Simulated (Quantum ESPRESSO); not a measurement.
The Zr L₃ edge of atom 1 in ZrCl (P-3m1), with 3 Cl at 2.64 Å (pyramidal, site symmetry 3m), was computed in 3 ways: excited-electron core hole (neutral cell), half core hole and no core hole. Program and functional: Quantum ESPRESSO XSpectra, PBEsol, Lorentzian half width 0.79 eV up to 4 eV, rising linearly to 1.75 eV at 25 eV (not a setting of the program: the run's 0.4 eV curve was folded afterwards with a further Lorentzian); cells of 4 and 12 atoms (the run without a hole in the smaller).

Each run is counted from its own lowest empty level or Fermi level and scaled to a mean of 1 over its first 20 eV.

```
E (eV)  run 1  run 2  run 3
  -2.0   0.28   0.24   0.20
  -1.0   0.54   0.44   0.36
   0.0   1.41   1.08   0.84
   1.0   2.37   1.86   1.44
   2.0   2.85   2.29   1.72
   3.0   2.59   2.87   2.57
   4.0   1.64   2.16   2.66
   5.0   0.88   1.06   1.34
   6.0   0.72   0.78   0.92
   7.0   0.64   0.68   0.76
   8.0   0.63   0.64   0.71
   9.0   0.68   0.69   0.74
  10.0   0.70   0.71   0.76
  11.0   0.70   0.72   0.77
  12.0   0.69   0.72   0.76
  13.0   0.61   0.65   0.69
  14.0   0.53   0.56   0.59
  15.0   0.50   0.52   0.55
  16.0   0.51   0.51   0.54
  17.0   0.53   0.53   0.56
  18.0   0.55   0.55   0.57
  19.0   0.57   0.57   0.59
  20.0   0.56   0.56   0.58
  21.0   0.55   0.56   0.58
  22.0   0.55   0.55   0.58
  23.0   0.55   0.55   0.57
  24.0   0.53   0.53   0.55
  25.0   0.51   0.51   0.53
  26.0   0.49   0.50   0.52
  27.0   0.49   0.49   0.51
  28.0   0.49   0.49   0.50
  29.0   0.50   0.50   0.51
  30.0   0.51   0.50   0.52
  31.0   0.51   0.51   0.52
  32.0   0.50   0.50   0.52
```

Q: Which run is which?

Run 1: excited-electron core hole (neutral cell) (area from −2 to 6 eV 12.8, main maxima 2.3 eV (2.92), 10.4 eV (0.71) and 19.1 eV (0.57)). Run 2: half core hole (area from −2 to 6 eV 12.3, main maxima 2.9 eV (2.88), 10.7 eV (0.72) and 19.2 eV (0.57)). Run 3: no core hole (area from −2 to 6 eV 11.5, main maxima 3.6 eV (2.91) and 10.6 eV (0.78)). With each curve scaled to its own mean, the area from −2 to 6 eV with the hole is 12.8 against 11.5, and the centre of weight from −1 to 20 eV moves by -0.7 eV (first and strongest maxima below 20 eV: 3.6 eV (2.91) and 10.6 eV (0.78) without the hole, 2.3 eV (2.92), 10.4 eV (0.71) and 19.1 eV (0.57) with it); the shape changes all the same, by 35 % r.m.s.

Measured cost of this study's runs, whether or not they are used above (PBEsol, ZrCl, cutoff 46 Ry), all on 4 MPI ranks of Arm Neoverse V2, shared host:

| program | run | atoms | k-mesh | core hole | wall time |
| --- | --- | --- | --- | --- | --- |
| Quantum ESPRESSO's pw.x | SCF | 4 | 9×9×3 | – | 18 s |
| Quantum ESPRESSO's xspectra.x | absorption spectrum | 4 | 8×8×3 | – | 3.8 min |
| Quantum ESPRESSO's pw.x | SCF | 12 | 5×5×3 | XCH | 68 s |
| Quantum ESPRESSO's xspectra.x | absorption spectrum | 12 | 5×5×3 | XCH | 9.9 min |
| Quantum ESPRESSO's pw.x | SCF | 12 | 5×5×3 | HCH | 68 s |
| Quantum ESPRESSO's xspectra.x | absorption spectrum | 12 | 5×5×3 | HCH | 10 min |

Each time is that of one step. Some steps read the files of earlier runs, which need not all be listed here.

[Banner, clock and machine lines of the logs are left out without a mark of their own.]

[Logs are printed without paths, hosts, clocks, repeated set-up lines and the standing remarks that a program may print on its own settings, such as how far it seeks lower states.]

[Hosts, paths, dates, database ids (printed as entryN), source tags and the programs' standing remarks are cut or masked in the printed files.]

[Lists of maxima count a maximum above −3 eV only where it reaches 4 % of the highest in the window and stands out from its surroundings by 2 % of it (1.5 % where it reaches 55 %); shoulders and weaker maxima are passed over, and of the rest the first, up to two pre-edge ones and the few strongest are named.]

[This study's Quantum ESPRESSO runs used version 7.5.]
